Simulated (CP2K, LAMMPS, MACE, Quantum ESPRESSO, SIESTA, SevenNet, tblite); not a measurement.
# Bulk modulus two ways: glassy 21Sc2O3-79SiO2 (mol %) (116 atoms), tblite GFN1-xTB

The cell holds 116 atoms (14 Sc, 27 Si and 75 O). Recipe: 116 atoms (14 Sc, 27 Si, 75 O) placed at random at 2.6 g/cm³, melted at 4000 K for 10 ps at fixed volume with the Morse and Coulomb pair potential with partial charges (Pedone, Malavasi, Menziani, Cormack and Segre, J. Phys. Chem. B 110, 11780 (2006)). Quenched from 4000 K to 300 K at 100 K/ps and fixed volume, held 10 ps at zero pressure. Then the atoms were relaxed with SevenNet 0 in the fixed cell.

Calculated with tblite 0.8.0: tblite GFN1-xTB, tight binding with its own dispersion term; k-points Γ. The cell is scaled evenly by ±3 % in volume, and SevenNet 0 relaxes the atoms at each volume before the single point.

| volume (Å³/atom) | energy less the middle row's (meV/atom) | pressure (GPa) |
| --- | --- | --- |
| 13.211 | 8.936 | 2.683 |
| 13.620 | 0.000 | 1.036 |
| 14.029 | -2.349 | 0.333 |

Task: Find the bulk modulus at the middle volume from the pressures and from the energies, and check the printed pressure against the slope of the energy (1 meV/Å³ = 0.16022 GPa).

**Working.**

The step is h = 0.4086 Å³. From pressures: B = −V dP/dV = 13.620 × (2.683 − (0.333)) / (2 × 0.4086) = 39.2 GPa.

From energies: B = V d²E/dV² = 13.620 × (8.936 + (-2.349)) / 0.4086² = 537.4 meV/Å³ = 86.1 GPa.

Slope: P = −dE/dV = −(-2.349 − (8.936)) / (2 × 0.4086) = 13.8 meV/Å³ = 2.21 GPa, against 1.04 GPa printed.

The modulus from energies lies 120 % over that from pressures.

A central difference over ±3 % overstates P by about B(1 + B′)(0.03)²/6, some 0.03 GPa for B′ = 4, which is small against the gap found. The atoms follow SevenNet 0, so this level's forces do work along the path, which enters the energies but not the printed pressures.

Limits: three points, a static cell at zero temperature, the cell shape held; the modulus is that at 1.0 GPa, not at zero pressure.

Wall times in the study that this comes from, which may hold more runs than are used here (Sc14Si27O75, 116 atoms), on shared hosts:

| program | run | level | k-mesh | hardware | runs | wall time |
| --- | --- | --- | --- | --- | --- | --- |
| LAMMPS | preparing the cell | – | – | 1 thread of Intel Xeon at 2.60GHz (Ice Lake) | 1 | 16 s |

[Hosts, paths, dates, database ids (printed as entryN), source tags and the programs' standing remarks are cut or masked in the printed files.]

[This study's Quantum ESPRESSO runs used version 7.5.]
